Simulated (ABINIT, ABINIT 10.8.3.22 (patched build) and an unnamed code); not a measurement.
## Do two plane-wave codes agree on BeSe (F-43m)?

Aim: repeat a many-body step on BeSe (F-43m) in a second program.

Calculated with ABINIT 10.8.3.22 (patched build) and the unnamed code; PBE and many-body steps on it, plane waves.

This is a report of a sequence of runs, with most program output left out.

The database entry behind the starting cell differs from later determinations by our own check (about 1.3 % short), so it need not match the best structure at ambient conditions.

### 1. The starting structure

The structure is cubic, space group F-43m (No. 216). The conventional cell has a = 5.070 Å, b = 5.070 Å, c = 5.070 Å, α = 90.00°, β = 90.00°, γ = 90.00°. Nearest to Be lie 4 Se at 2.20 Å. Nearest to Se lie 4 Be at 2.20 Å. Farther neighbours and most contacts between anions are not listed.

Coordinates:

```cif
data_structure
_symmetry_space_group_name_H-M 'P 1'
_symmetry_Int_Tables_number 1
_cell_length_a 3.5850
_cell_length_b 3.5850
_cell_length_c 3.5850
_cell_angle_alpha 60.000
_cell_angle_beta 60.000
_cell_angle_gamma 60.000
_cell_volume 32.58
loop_
_atom_site_label
_atom_site_type_symbol
_atom_site_fract_x
_atom_site_fract_y
_atom_site_fract_z
_atom_site_occupancy
Be1 Be 0.00000 0.00000 0.00000 1
Se2 Se 0.25000 0.25000 0.25000 1
```

The cell and positions come from the Crystallography Open Database and are kept as given unless a step says otherwise.

### 2. Empty states on the mesh, 4×4×4 mesh, 91 bands

This step: ABINIT 10.8.3.22 (patched build); DFT, PBE, plane waves, norm-conserving pseudopotentials.

The sums over transitions need many empty states on a uniform mesh; this step solves for them.

run.abi reads:

```
acell 3*1.0 Angstrom
rprim 
  -0.000000000000 2.535000000000 2.535000000000
  2.535000000000 0.000000000000 2.535000000000
  2.535000000000 2.535000000000 -0.000000000000
ntypat 2
znucl 4 34
natom 2
typat 1 2
xred 
  0.000000000000 0.000000000000 0.000000000000
  0.250000000000 0.250000000000 0.250000000000
pp_dirpath "pseudos"
pseudos "Be.upf, Se.upf"
ecut 39
ngkpt 4 4 4
nshiftk 1
shiftk 0 0 0
kptopt 1
chksymbreak 0
iscf -2
irdden 1
istwfk *1
nband 91
nbdbuf 8
tolwfr 1e-09
nstep 60
prtvol 0
indata_prefix "in"
outdata_prefix "out"
tmpdata_prefix "tmp"
```

The run is started by

```
abinit run.abi > log
```

Numbers from this step:

```yaml
gap: 2.536 eV
k_of_the_valence_top: 0, 0, 0
k_of_the_conduction_bottom: 0.5, 0.5, 0
least_direct_gap: 4.698 eV
k_points_computed: 8
lowest_point_of_the_top_converged_band_above_the_valence_top: 89.3829 eV
```

On this mesh the gap is 2.536 eV.

The density comes from a self-consistent run that is not shown.

### 3. Screening, 4×4×4 mesh, 40 bands, screening to 114.3 eV

The RPA dielectric matrix is built and inverted for each q.

This step: RPA screening on PBE, plane waves, norm-conserving pseudopotentials.

Changes to run.abi since step 2:

```diff
@@ -20,10 +20,11 @@
 chksymbreak 0
-iscf -2
-irdden 1
 istwfk *1
-nband 91
-nbdbuf 8
-tolwfr 1e-09
-nstep 60
-prtvol 0
+occopt 1
+irdwfk 1
+optdriver 3
+nband 40
+ecuteps 4.2
+inclvkb 2
+awtr 1
+symchi 1
 indata_prefix "in"
```

The run is started by

```
abinit run.abi > log
```

This step gave:

```yaml
eps_infinity_with_local_fields_on_this_mesh_along_the_program_s_q_direction: 6.896
the_same_without_local_fields: 7.875
plasma_frequency: 29.09 eV
plane_waves_in_the_screening_matrix: 89
```

Local fields lower ε∞ by 12 %. On a Γ-centred mesh this coarse the value itself is usually too large, while a short band sum pulls it down.

### 4. ABINIT, norm-conserving, Godby-Needs plasmon pole

The self-energy is evaluated for the states that the input lists, and the levels follow from it, in one-shot runs by the linearised quasiparticle equation.

This step: G0W0 on PBE, plane waves, norm-conserving pseudopotentials.

Changes to run.abi since step 3:

```diff
@@ -23,8 +23,17 @@
 irdwfk 1
-optdriver 3
+optdriver 4
 nband 40
+gwcalctyp 0
+ecutsigx 39
+symsigma 1
+nkptgw 2
+kptgw 
+  0.0000000000 0.0000000000 0.0000000000
+  0.5000000000 0.5000000000 0.0000000000
+bdgw 
+  8 14
+  9 12
 ecuteps 4.2
-inclvkb 2
-awtr 1
-symchi 1
+irdscr 1
+ppmodel 1
 indata_prefix "in"
```

The run is started by

```
abinit run.abi > log
```

This step gave:

```yaml
g0w0_gap_on_the_points_computed: 4.212 eV
starting_gap_on_the_mesh: 2.536 eV
k_of_the_valence_top: 0, 0, 0
k_of_the_conduction_bottom: 0.5, 0.5, 0
z_at_the_valence_top: 0.813
z_at_the_conduction_bottom: 0.829
least_direct_g0w0_gap_on_the_computed_points: 6.422 eV
```

The gap on the mesh goes from 2.54 eV to 4.21 eV, a correction of +1.68 eV.

### 5. Screening, 4×4×4 mesh, 40 bands, screening to 114.3 eV

This step: RPA screening on PBE, plane waves, norm-conserving pseudopotentials.

Changes to run.abi since step 4:

```diff
@@ -23,17 +23,14 @@
 irdwfk 1
-optdriver 4
+optdriver 3
 nband 40
-gwcalctyp 0
-ecutsigx 39
-symsigma 1
-nkptgw 2
-kptgw 
-  0.0000000000 0.0000000000 0.0000000000
-  0.5000000000 0.5000000000 0.0000000000
-bdgw 
-  8 14
-  9 12
 ecuteps 4.2
-irdscr 1
-ppmodel 1
+inclvkb 2
+awtr 1
+symchi 1
+gwcalctyp 2
+nfreqre 16
+freqremax 40 eV
+nfreqim 8
+spmeth 1
+nomegasf 120
 indata_prefix "in"
```

The run is started by

```
abinit run.abi > log
```

Numbers from this step:

```
ε∞ with local fields, on this mesh, along the program's q direction : 6.978
the same without local fields                                       : 7.977
plasma frequency                                                    : 29.09 eV
plane waves in the screening matrix                                 : 89
```

### 6. ABINIT, norm-conserving, contour deformation

This step: G0W0 on PBE, plane waves, norm-conserving pseudopotentials.

Changes to run.abi since step 5:

```diff
@@ -23,14 +23,16 @@
 irdwfk 1
-optdriver 3
+optdriver 4
 nband 40
+gwcalctyp 2
+ecutsigx 39
+symsigma 1
+nkptgw 2
+kptgw 
+  0.0000000000 0.0000000000 0.0000000000
+  0.5000000000 0.5000000000 0.0000000000
+bdgw 
+  8 14
+  9 12
 ecuteps 4.2
-inclvkb 2
-awtr 1
-symchi 1
-gwcalctyp 2
-nfreqre 16
-freqremax 40 eV
-nfreqim 8
-spmeth 1
-nomegasf 120
+irdscr 1
 indata_prefix "in"
```

The run is started by

```
abinit run.abi > log
```

This step gave:

| Item | Value |
| --- | --- |
| G0W0 gap on the points computed | 4.214 eV |
| starting gap on the mesh | 2.536 eV |
| k of the valence top | 0, 0, 0 |
| k of the conduction bottom | 0.5, 0.5, 0 |
| Z at the valence top | 0.802 |
| Z at the conduction bottom | 0.819 |
| least direct G0W0 gap on the computed points | 6.397 eV |

Against G0W0 in ABINIT (4×4×4 mesh, 40 bands, screening to 114.3 eV, Godby-Needs plasmon pole), the gap moves by +0.002 eV.

### 7. The unnamed code, norm-conserving, Godby-Needs plasmon pole

This step: unnamed code; G0W0 on PBE, plane waves, norm-conserving pseudopotentials.

G0W0 replaces the xc potential by the self-energy, built once from these orbitals. Only a window of levels is corrected, while the sums run over the empty bands that the input names.

input.yaml reads:

```yaml
crystal:
  lattice:
    - [0.0, 2.535, 2.535]
    - [2.535, 0.0, 2.535]
    - [2.535, 2.535, 0.0]
  atoms:
    - { symbol: Be, position: [0.0, 0.0, 0.0] }
    - { symbol: Se, position: [0.25, 0.25, 0.25] }
kpoints:
  mp_grid: { grid: [4, 4, 4] }
hamiltonian:
  xc: pbe
  pseudopotentials: { kind: nc, accuracy: standard }
scf:
  occupations: { method: fixed }
gw:
  n_empty_bands: 30
  ecut_chi: 114.29
  qp_bands: [v2, c2]
  qp_kpoints: [[0.0, 0.0, 0.0], [0.5, 0.5, 0.0]]
  screening: { model: godby_needs }
  pair_densities: pseudo
  plasmon_pole_fit_frequency: 29.0931
basis:
  ecutwfc: 1061.24
```

The run is started by

```
dft run input.yaml --threads 1 --pin off --max-ram 1382MiB --backend cpu --events-out ev --progress --plain --runs-dir out
```

Elapsed: 8.3 s, on 1 thread; peak memory 0.27 GiB.

Numbers from this step:

* G0W0 gap on the points computed: 4.207 eV
* starting gap on the mesh: 2.523 eV
* Z at the valence top: 0.8102
* Z at the conduction bottom: 0.8273
* k of the valence top: 0, 0, 0
* k of the conduction bottom: 0, -0.5, -0.5
* gap by the linearised equation: 4.216 eV

Against G0W0 in ABINIT (4×4×4 mesh, 40 bands, screening to 114.3 eV, Godby-Needs plasmon pole), the gap moves by −0.005 eV.

### 8. The unnamed code, PAW, contour deformation

This step: G0W0 on PBE, plane waves, PAW.

input.yaml, the sections that differ from step 7:

```yaml
hamiltonian:
  xc: pbe
gw:
  n_empty_bands: 30
  ecut_chi: 114.29
  qp_bands: [v2, c2]
  qp_kpoints: [[0.0, 0.0, 0.0], [0.5, 0.5, 0.0]]
  screening: { model: contour_deformation }
# crystal, kpoints, scf: as in step 7
# basis: removed
```

The job ended after 3.4 s (1 thread; peak memory 0.26 GiB).

This step gave:

| Quantity | Value |
| --- | --- |
| G0W0 gap on the points computed | 3.410 eV |
| starting gap on the mesh | 2.522 eV |
| Z at the valence top | 0.8006 |
| Z at the conduction bottom | 0.8181 |
| k of the valence top | 0, 0, 0 |
| k of the conduction bottom | 0, -0.5, -0.5 |
| gap by the linearised equation | 3.413 eV |

Against G0W0 in ABINIT (4×4×4 mesh, 40 bands, screening to 114.3 eV, contour deformation), the gap moves by −0.804 eV.

### 9. The unnamed code, norm-conserving, contour deformation

This step: G0W0 on PBE, plane waves, norm-conserving pseudopotentials.

Changes to input.yaml since step 8:

```diff
@@ -12,2 +12,3 @@
   xc: pbe
+  pseudopotentials: { kind: nc, accuracy: standard }
 scf:
@@ -20 +21,4 @@
   screening: { model: contour_deformation }
+  pair_densities: pseudo
+basis:
+  ecutwfc: 1061.24
```

It took 8.2 s on 1 thread; peak memory 0.26 GiB.

Numbers from this step:

| Quantity | Value |
| --- | --- |
| G0W0 gap on the points computed | 4.208 eV |
| starting gap on the mesh | 2.523 eV |
| k of the valence top | 0, 0, 0 |
| k of the conduction bottom | 0, -0.5, -0.5 |
| gap by the linearised equation | 4.222 eV |

Against G0W0 in ABINIT (4×4×4 mesh, 40 bands, screening to 114.3 eV, contour deformation), the gap moves by −0.006 eV.

### 10. Side by side

Times are wall times on the hardware named with each run, good to a factor of about two.

| run | mesh | bands | screening cutoff (eV) | DFT gap (eV) | gap on the mesh (eV) | direct (eV) | ε∞ used | time |
| --- | --- | --- | --- | --- | --- | --- | --- | --- |
| ABINIT, norm-conserving, Godby-Needs plasmon pole | 4×4×4 | 40 | 114.3 | 2.536 | 4.212 | 6.422 | 6.90 | - |
| ABINIT, norm-conserving, contour deformation | 4×4×4 | 40 | 114.3 | 2.536 | 4.214 | 6.397 | 6.98 | - |
| unnamed code, norm-conserving, Godby-Needs plasmon pole | 4×4×4 | 40 | 114.29 | 2.523 | 4.207 | - | 6.92 | 8.3 s |
| unnamed code, PAW, contour deformation | 4×4×4 | 39 | 114.29 | 2.522 | 3.410 | - | 6.96 | 3.4 s |
| unnamed code, norm-conserving, contour deformation | 4×4×4 | 40 | 114.29 | 2.523 | 4.208 | - | 6.92 | 8.2 s |

### 11. Summary of results

```yaml
abinit_norm_conserving_godby_needs_plasmon_pole: 4.212 eV
abinit_norm_conserving_contour_deformation: 4.214 eV
dft_norm_conserving_godby_needs_plasmon_pole: 4.207 eV
dft_paw_contour_deformation: 3.410 eV
dft_norm_conserving_contour_deformation: 4.208 eV
known_limits: not at the basis limit; exchange with frozen shells missing; no spin-orbit coupling; coarse k mesh
```

**Reading.** The unnamed code, norm-conserving, Godby-Needs plasmon pole lies −0.005 eV from ABINIT, norm-conserving, Godby-Needs plasmon pole; the starts differ by −0.013 eV and the shifts by +0.008 eV. The unnamed code solves the quasiparticle equation for its root while ABINIT linearises it; linearised, the unnamed code gives 4.217 eV, +0.005 eV from ABINIT. The unnamed code, PAW, contour deformation lies −0.804 eV from ABINIT, norm-conserving, contour deformation; the starts differ by −0.014 eV and the shifts by −0.790 eV. The unnamed code, norm-conserving, contour deformation lies −0.006 eV from ABINIT, norm-conserving, contour deformation; the starts differ by −0.013 eV and the shifts by +0.007 eV. The unnamed code solves the quasiparticle equation for its root while ABINIT linearises it; linearised, the unnamed code gives 4.222 eV, +0.008 eV from ABINIT. Rows with PAW differ in potentials and in the treatment of core-valence exchange; only pairs with norm-conserving files and the same frequency model test the programs themselves. The unnamed code builds its density on the GW mesh itself and its time holds the whole chain; ABINIT read a density from a denser mesh. Bands and cutoff are finite, so the gap is not at the basis limit. The miss can reach some tenths of an eV and take either sign; the mesh is an error of its own. In the G0W0 runs levels were corrected at 2 k points alone, so a gap called «on the mesh» is the least over those, and an edge elsewhere would be missed. The 4×4×4 mesh is coarse for this cell (its supercell is 14 Å along the shortest edge). The RPA ε∞ on it, from the PBE start, is 6.92; such meshes misread the long-range screening, most where the gap is narrow. The norm-conserving file of at least one element keeps a d shell over frozen s and p shells of the same row. Exchange with those shells is missing from the self-energy, an error of 0.3 to 0.9 eV in cases checked, whose sign depends on which edge lies on those atoms. The many-body steps are scalar-relativistic: spin-orbit coupling is not in them.

[Paths, hosts, dates, memory and timing lines, banners, echoed tables and standing remarks are left out of the program output.]

[Logs are printed without paths, hosts, clocks, repeated set-up lines and the standing remarks that a program may print on its own settings, such as how far it seeks lower states.]

[Runs of the session that timed out or met a known fault of the program may be left out.]

[Hosts, paths, dates, database ids (printed as entryN), source tags and the programs' standing remarks are cut or masked in the printed files.]

[G0W0 gaps are taken among the corrected bands and points alone; a level outside them can change the order at an edge.]

[Where the unnamed code stands beside ABINIT at settings called matched, ABINIT's density can come from a denser mesh and the files from another edition; pairs whose starting gaps differed by over 0.03 eV were left out, so agreement reads better than it is.]
